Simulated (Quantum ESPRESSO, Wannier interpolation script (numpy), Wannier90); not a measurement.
# HfCo: cost and accuracy of the Hall conductivities, part 2 of 2

Cheaper and tighter settings are run for HfCo. Which results move, and what do they cost?

Quantum ESPRESSO and Wannier90; PBE, plane waves, spinors with spin–orbit coupling; Wannier interpolation.

So far. Step 7 (Self-consistent run, Quantum ESPRESSO): The run ends ferromagnetic, in the typed pattern. Step 7 (Self-consistent run, Quantum ESPRESSO): Against the run before, the free energy moves by -142 meV an atom.

**9. Sums over the zone**

Level of this step: Wannier interpolation of PBE plane-wave DFT on spinors with spin-orbit coupling, PseudoDojo norm-conserving fully relativistic potentials; rigid bands, intrinsic parts; majority spin along the axis (Wannier interpolation script (numpy)).

The same sums are made on Wannier90's model.

Input file berry.in:

```
seed = w
model = wannier90
reduce_mesh = true
fermi_energy = 17.14271
temperature = 200
threads = 4
electrons = 13
moments = 0.000 -0.000 -0.050  0.000 0.000 0.920
meshes = 32 32 32  68 68 68  100 100 100
outer_window = 8.66 58.45
frozen_window = 8.66 20.14
broadening = 0.1
plane = -0.5 -0.0 -0.5  1 0 0  0 0 1
plane_points = 61
node_window = 0.2
node_mesh = 14
```

Launch:

```bash
python berry.py berry.in
```

The program printed:

```text
Wannier interpolation of Berry-phase quantities

 bands 74, functions 36, k-points 64 (4 4 4), neighbours 6
 states in the outer window: 64 to 72; frozen: 16 to 22
 subspace: Omega_I = 28.5190 A^2 [...]; least singular value of the projections 5.21e-02; [...]; share on the trial orbitals 0.9605
 total spread 34.8353 A^2
   n      centre (A)                     spread (A^2)
   1    1.5820    2.4446    1.5819     1.1866
   2    0.7151    1.5820    1.5819     1.1834
   3    1.5820    0.7193    1.5821     1.1874
   4    1.5820    1.5820    0.7152     1.1836
   5    2.4443    1.5820    1.5820     1.1858
   6    1.5820    2.4487    1.5819     1.1835
[...]
sums are averaged over 16 operations of the point group (8 with time reversal)
 Fermi level of the model for 13 electrons at 200 K: 17.0806 eV (-62 meV from the typed one)
 model ready after 10 s

 anomalous Hall conductivity at the Fermi level (S/cm)
   mesh            T = 0: yz          zx          xy    |  T: yz          zx          xy       seconds   points summed
   32   32   32          0.0         0.0       103.2  |         0.0         0.0        97.6      19.3     32768
   68   68   68          0.0         0.0        63.2  |         0.0         0.0       176.0      15.3     25920
  100  100  100          0.0         0.0       240.7  |         0.0         0.0       132.2      44.1     75712
 mesh 32 32 32: spin Hall z:xy x:yz y:zx     399.7     514.6     472.8; orbital    2934.9    3082.8    3091.6; Nernst   0.000   0.000  -1.211
 mesh 68 68 68: spin Hall z:xy x:yz y:zx     428.1     521.5     456.1; orbital    2948.5    3072.7    3093.4; Nernst   0.000   0.000  -3.715
 mesh 100 100 100: spin Hall z:xy x:yz y:zx     413.1     510.9     452.1; orbital    2932.4    3080.2    3110.8; Nernst   0.000   0.000  -2.050
 largest part removed by the averaging on the shifted mesh 32 32 32 (noise of model and mesh): ahc 1, shc 30, ohc 95

 at the Fermi level, T = 200 K: states below 13.000, density of states 1.553 /eV a cell
 anomalous Nernst conductivity yz zx xy (A/(m K)):     0.000     0.000    -2.050
 plasma energies xx yy zz (eV):    4.643    4.643    4.689
 spin moment of the model (muB):    0.000    0.000    0.862
 orbital moment about the atoms (muB):   0.0000   0.0000   0.0779
 spin Hall conductivity ((hbar/e) S/cm); rows current, columns field
   x         0.0        0.0        0.0
             0.0        0.0      510.9
             0.0     -452.1        0.0
   y         0.0        0.0     -510.9
             0.0        0.0        0.0
           452.1        0.0        0.0
   z         0.0      413.1        0.0
          -413.1        0.0        0.0
             0.0        0.0        0.0
 orbital (atom-centred) Hall conductivity ((hbar/e) S/cm); rows current, columns field
   x         0.0        0.0        0.0
             0.0        0.0     3080.2
             0.0    -3110.8        0.0
   y         0.0        0.0    -3080.2
             0.0        0.0        0.0
          3110.8        0.0        0.0
   z         0.0     2932.4        0.0
         -2932.4        0.0        0.0
             0.0        0.0        0.0
[...]
curvature map on 61 x 61 points: largest |Omega| x y z (A^2)        6.2        1.8        6.6

 touching points of neighbouring bands within 0.2 eV: 40 found (6 s; the search isn't exhaustive)
    k (fractional)              lower band  E-EF (eV)  Chern number
  -0.4903  -0.4904  -0.4982       15      -0.062 line or unresolved
  -0.1177  -0.4679   0.0033       14      -0.140 line or unresolved
  -0.4837  -0.1448   0.0000       14       0.030 line or unresolved
   0.4896   0.4895   0.4993       15      -0.062 line or unresolved
  -0.4882  -0.4884  -0.4922       15      -0.062 line or unresolved
  -0.0643  -0.0143  -0.3437       13      -0.095 line or unresolved
   0.1545  -0.4510   0.0019       14       0.114 line or unresolved
  -0.4842   0.1435   0.0000       14       0.021 line or unresolved
  -0.4980   0.4217   0.0034       12       0.045 line or unresolved
  -0.4075  -0.4840  -0.0001       12      -0.054 line or unresolved
   0.4998  -0.0023  -0.1229       14      -0.122 line or unresolved
  -0.0002   0.4997  -0.1229       14      -0.122 line or unresolved
  -0.1183   0.0444   0.4999       14      -0.098 line or unresolved
   0.0193  -0.1217   0.5000       14      -0.120 line or unresolved
  -0.4971  -0.4213  -0.0016       12       0.044 line or unresolved
   0.0032  -0.3411  -0.0673       13      -0.080 line or unresolved
   0.1196   0.0381  -0.4988       14      -0.103 line or unresolved
   0.4262   0.1595  -0.0004       14       0.170 line or unresolved
  -0.4998  -0.0016   0.1230       14      -0.122 line or unresolved
   0.1421  -0.4850   0.0023       14       0.011 line or unresolved
   0.3187   0.3296   0.3122       13      -0.144 line or unresolved
   0.2395   0.2711   0.5000       14       0.089 line or unresolved
  -0.3884  -0.4997  -0.1622       14       0.068 line or unresolved
  -0.4900   0.4903  -0.4994       15      -0.062 line or unresolved
  -0.4891  -0.4891   0.4956       15      -0.062 line or unresolved
   0.1471   0.4862  -0.4956       14       0.053 line or unresolved
   0.4857  -0.4849   0.4886       15      -0.061 line or unresolved
  -0.4999   0.1681   0.3756       14       0.069 line or unresolved
   0.0565  -0.4997  -0.4965       12       0.095 line or unresolved
  -0.0004   0.4997   0.1228       14      -0.123 line or unresolved
  -0.0108   0.1225  -0.4997       14      -0.122 line or unresolved
   0.4850  -0.4851  -0.4900       15      -0.060 line or unresolved
   0.1660   0.5000   0.3744       14       0.070 line or unresolved
   0.4993  -0.0750   0.4999       12       0.003 line or unresolved
   0.2548   0.2541  -0.5000       14       0.090 line or unresolved
   0.2331  -0.2767   0.4998       14       0.089 line or unresolved
  -0.4948   0.0701  -0.4999       12       0.029 line or unresolved
   0.4993   0.1619   0.5000       14      -0.084 line or unresolved
  -0.0612  -0.4995   0.4968       12       0.074 line or unresolved
   0.4993  -0.3890   0.1598       14       0.068 line or unresolved

 done after 99 s
```

Run time: 99 s. Hardware: 4 threads of Arm Neoverse V2, shared host; peak memory 0.36 GiB; 6 min of CPU time.

The model could not be held against a path, so its sums are not taken as properties.

Read from the output:

| Quantity | Value |
| --- | --- |
| least singular value of the projections | 0.05206 |

**10. SCF on spinors, Quantum ESPRESSO**

The chain is run anew with the cutoff, the self-consistent mesh, the Wannier mesh and the top of the frozen window raised together, so their effects aren't told apart.

Starting order: parallel moments, majority spin along (0.00, 0.00, 1.00).

Input file scf.in:

```
&control
  calculation = 'scf', prefix = 'w', outdir = './tmp', pseudo_dir = './pseudo'
/
&system
  ibrav = 0, nat = 2, ntyp = 2
  ecutwfc = 96
  occupations = 'smearing', smearing = 'fd', degauss = 0.003675
  nbnd = 55
  noncolin = .true., lspinorb = .true.
  starting_magnetization(2) = 0.176, angle1(2) = 0.0000, angle2(2) = 0.0000
/
&electrons
  conv_thr = 1e-09, mixing_beta = 0.4, mixing_mode = 'plain', electron_maxstep = 100
/
CELL_PARAMETERS angstrom
 3.16400000 0.00000000 0.00000000
 0.00000000 3.16400000 0.00000000
 0.00000000 0.00000000 3.16400000
ATOMIC_SPECIES
 Hf 1.0 Hf.upf
 Co 1.0 Co.upf
ATOMIC_POSITIONS crystal
 Hf 0.50000000 0.50000000 0.50000000
 Co 0.00000000 0.00000000 0.00000000
K_POINTS automatic
 8 8 8 0 0 0
```

Launch:

```bash
OMP_NUM_THREADS=1 mpirun -n 4 pw.x -nk 4 -in scf.in > scf.out
```

The program printed:

```text
[excerpt: banner, timings and solver notes left out]
[banner, memory and clock lines left out]
     bravais-lattice index     =            0
     lattice parameter (alat)  =       5.9791  a.u.
     unit-cell volume          =     213.7500 (a.u.)^3
     number of atoms/cell      =            2
     number of atomic types    =            2
     number of electrons       =        29.00
[...]
xc contribution           =     -84.68152802 Ry
     ewald contribution        =    -260.19658251 Ry
     total magnetization       =     0.00     0.00     0.92 Bohr mag/cell
     absolute magnetization    =     1.25 Bohr mag/cell
     convergence has been achieved in  14 iterations
     XML data file, charge density, pseudopotentials, collected wavefunctions
                                        0.00s GPU  (    1040 calls)
                                        0.00s GPU  (    1040 calls)
[key lines of the parts left out:]
!    total energy              =    -419.16404188 Ry
the Fermi energy is    17.0588 ev
```

Elapsed: 2.2 min, on 4 MPI ranks.

Read from the output:

```yaml
fermi_energy: 17.06 eV
magnetization: 0, 0, 0.92 μB
absolute_magnetization: 1.25 μB
```

The run ends ferromagnetic, in the typed pattern.

Against the run before, the free energy moves by -17 meV an atom.

**11. Wannier90**

Wannier90 is run for this member, with up to 200 localisation steps.

Input file w.win:

```
num_wann = 36
num_bands = 74
exclude_bands = 1-16
dis_win_max = 59.63
dis_froz_max = 21.06
dis_num_iter = 200
dis_conv_tol = 1e-7
dis_mix_ratio = 0.8
num_iter = 200
conv_tol = 1e-6
conv_window = 4
num_print_cycles = 50
guiding_centres = true
spinors = true
spn_formatted = true
write_u_matrices = true
begin projections
f=0.500000,0.500000,0.500000:s;p;d
f=0.000000,0.000000,0.000000:s;p;d
end projections
begin unit_cell_cart
ang
 3.16400000 0.00000000 0.00000000
 0.00000000 3.16400000 0.00000000
 0.00000000 0.00000000 3.16400000
end unit_cell_cart
begin atoms_frac
Hf 0.50000000 0.50000000 0.50000000
Co 0.00000000 0.00000000 0.00000000
end atoms_frac
mp_grid = 5 5 5
begin kpoints
 0.0000000000 0.0000000000 0.0000000000
 0.0000000000 0.0000000000 0.2000000000
 0.0000000000 0.0000000000 0.4000000000
 ... (the rest of the uniform mesh)
end kpoints
```

Launch:

```bash
OMP_NUM_THREADS=1 mpirun -n 4 wannier90.x w > wannier90.out
```

The program printed:

```text
[excerpt: banners, tables of k-points and intermediate centres left out]
                                    SYSTEM
                                    ------
                              Lattice Vectors (Ang)
                    a_1     3.164000   0.000000   0.000000
                    a_2     0.000000   3.164000   0.000000
                    a_3     0.000000   0.000000   3.164000
                   Unit Cell Volume:      31.67447  (Ang^3)
                        Reciprocal-Space Vectors (Ang^-1)
                    b_1     1.985836   0.000000   0.000000
[...]
 All done: wannier90 exiting
```

This step gave:

* gauge-invariant spread: 29.32 Å²
* diagonal spread: 0.001650 Å²
* off-diagonal spread: 6.749 Å²
* total spread: 36.07 Å²

**12. Interpolation on dense meshes**

The same sums are made on Wannier90's model.

Input file berry.in:

```
seed = w
model = wannier90
reduce_mesh = true
fermi_energy = 17.05878
temperature = 200
threads = 4
electrons = 13
moments = 0.000 0.000 -0.067  0.000 -0.000 1.081
meshes = 30 30 30  65 65 65  100 100 100
outer_window = 8.65 59.63
frozen_window = 8.65 21.06
broadening = 0.1
plane = -0.5 -0.0 -0.5  1 0 0  0 0 1
plane_points = 61
node_window = 0.2
node_mesh = 14
```

Launch:

```bash
python berry.py berry.in
```

The program printed:

```text
Wannier interpolation of Berry-phase quantities

 bands 74, functions 36, k-points 125 (5 5 5), neighbours 6
 states in the outer window: 65 to 72; frozen: 16 to 22
 subspace: Omega_I = 29.3162 A^2 [...]; least singular value of the projections 5.38e-02; [...]; share on the trial orbitals 0.9603
 total spread 36.0673 A^2
   n      centre (A)                     spread (A^2)
   1    1.5808    0.7418    1.5841     1.2466
   2    0.7375    1.5890    1.5794     1.2436
   3    1.5811    1.5805    0.7417     1.2462
   4    1.5797    1.5830    2.4270     1.2435
   5    2.4223    1.5816    1.5813     1.2463
   6    2.4269    1.5796    1.5833     1.2435
[...]
sums are averaged over 16 operations of the point group (8 with time reversal)
 Fermi level of the model for 13 electrons at 200 K: 17.0904 eV (+32 meV from the typed one)
 model ready after 12 s

 anomalous Hall conductivity at the Fermi level (S/cm)
   mesh            T = 0: yz          zx          xy    |  T: yz          zx          xy       seconds   points summed
   30   30   30          0.0         0.0       -84.7  |         0.0         0.0       -28.0      17.0     27000
   65   65   65          0.0         0.0       -91.3  |         0.0         0.0      -664.2      15.5     24500
  100  100  100          0.0         0.0        -7.1  |         0.0         0.0       -50.5      57.2     90750
 mesh 30 30 30: spin Hall z:xy x:yz y:zx     308.3     300.1     225.9; orbital    3112.4    3257.5    3226.6; Nernst   0.000   0.000  -1.207
 mesh 65 65 65: spin Hall z:xy x:yz y:zx     315.4     315.7     219.5; orbital    3092.1    3221.9    3206.8; Nernst   0.000   0.000   3.924
 mesh 100 100 100: spin Hall z:xy x:yz y:zx     316.9     282.4     207.1; orbital    3104.2    3257.4    3220.6; Nernst   0.000   0.000  -0.556
 largest part removed by the averaging on the shifted mesh 30 30 30 (noise of model and mesh): ahc 19, shc 17, ohc 48

 at the Fermi level, T = 200 K: states below 13.000, density of states 1.174 /eV a cell
 anomalous Nernst conductivity yz zx xy (A/(m K)):     0.000     0.000    -0.556
 plasma energies xx yy zz (eV):    4.605    4.605    4.650
 spin moment of the model (muB):    0.000    0.000    0.928
 orbital moment about the atoms (muB):   0.0000   0.0000   0.0850
 spin Hall conductivity ((hbar/e) S/cm); rows current, columns field
   x         0.0        0.0        0.0
             0.0        0.0      282.4
             0.0     -207.1        0.0
   y         0.0        0.0     -282.4
             0.0        0.0        0.0
           207.1        0.0        0.0
   z         0.0      316.9        0.0
          -316.9        0.0        0.0
             0.0        0.0        0.0
 orbital (atom-centred) Hall conductivity ((hbar/e) S/cm); rows current, columns field
   x         0.0        0.0        0.0
             0.0        0.0     3257.4
             0.0    -3220.6        0.0
   y         0.0        0.0    -3257.4
             0.0        0.0        0.0
          3220.6        0.0        0.0
   z         0.0     3104.2        0.0
         -3104.2        0.0        0.0
             0.0        0.0        0.0
[...]
curvature map on 61 x 61 points: largest |Omega| x y z (A^2)       37.0       13.8       34.5

 touching points of neighbouring bands within 0.2 eV: 36 found (12 s; the search isn't exhaustive)
    k (fractional)              lower band  E-EF (eV)  Chern number
  -0.4846  -0.4848  -0.4843       15       0.010 line or unresolved
   0.4875   0.4876   0.4871       15       0.008 line or unresolved
  -0.0094   0.5000   0.1561       14       0.093 line or unresolved
   0.4975   0.0086   0.1561       14       0.093 line or unresolved
   0.1187  -0.1207  -0.4962       14       0.199 line or unresolved
  -0.0794  -0.1441   0.4984       14       0.160 line or unresolved
  -0.4515   0.1553  -0.0001       14       0.112 line or unresolved
   0.1263  -0.4508  -0.0001       14      -0.077 line or unresolved
  -0.4974   0.0087  -0.1560       14       0.093 line or unresolved
  -0.0088  -0.4999  -0.1561       14       0.093 line or unresolved
  -0.1630  -0.4999   0.3710       14       0.130       -1
   0.4996  -0.1673   0.3619       14       0.132       -1
  -0.4513  -0.1541   0.0001       14       0.105 line or unresolved
  -0.1323  -0.4519   0.0001       14      -0.040 line or unresolved
   0.4866   0.4868  -0.4863       15       0.009 line or unresolved
  -0.4873  -0.4875   0.4869       15       0.008 line or unresolved
   0.0218  -0.0238   0.3454       13      -0.187 line or unresolved
   0.3976  -0.4730   0.0000       12      -0.158 line or unresolved
  -0.4916   0.4308   0.0000       12       0.076 line or unresolved
  -0.4768  -0.0557  -0.4998       12       0.098 line or unresolved
  -0.0234   0.4992  -0.4995       12       0.199 line or unresolved
  -0.4329  -0.4943  -0.0001       12       0.090 line or unresolved
  -0.4869  -0.4251   0.0004       12       0.041 line or unresolved
  -0.4871  -0.1425  -0.4994       14       0.119 line or unresolved
  -0.1627  -0.4998  -0.3714       14       0.130       +1
  -0.4997  -0.1674  -0.3617       14       0.132       +1
  -0.4998   0.1626  -0.3718       14       0.130       +1
   0.1670   0.4999  -0.3626       14       0.131       +1
   0.4905  -0.4940   0.1596       13      -0.063 line or unresolved
   0.4848   0.1442   0.5000       14       0.106 line or unresolved
   0.0712  -0.4967  -0.4990       12       0.037 line or unresolved
   0.4994  -0.3830   0.1566       14       0.128 line or unresolved
   0.3838   0.4992   0.1563       14       0.128 line or unresolved
   0.4974   0.3804   0.1578       14       0.129 line or unresolved
   0.1675  -0.5000   0.3613       14       0.133       -1
   0.4997   0.1626   0.3718       14       0.130 line or unresolved

 done after 121 s
```

Wall time 2 min (4 threads); peak memory 0.6 GiB.

The model could not be held against a path, so its sums are not taken as properties.

This step gave:

- least singular value of the projections: 0.05377

**13. Outcome**

```json
{
  "comparison": "none obtained"
}
```

**Reading.** Fewer than two runs gave values that stand (979.6 eV, SCF 5×5×5, Wannier 4×4×4: the model could not be checked on a path, 1115.7 eV, SCF 7×7×7, Wannier 4×4×4: the model could not be checked on a path and 1306.1 eV, SCF 8×8×8, Wannier 5×5×5: the model could not be checked on a path), so the series gives no comparison.

[Logs and program files are shortened in this print: banners, set-up blocks, solver, clock and traceback lines can be left out without a mark of their own.]

[Logs are printed without paths, hosts, clocks, repeated set-up lines and the standing remarks that a program may print on its own settings, such as how far it seeks lower states.]

[Hosts, paths, dates, database ids (printed as entryN), source tags and the programs' standing remarks are cut or masked in the printed files.]

[Where a cell is said to come from a database of computed structures, the database is the Materials Project.]

[Lattice constants of own cells that a recipe calls measured were typed without a cited source.]

[This study's Quantum ESPRESSO runs used version 7.5.]
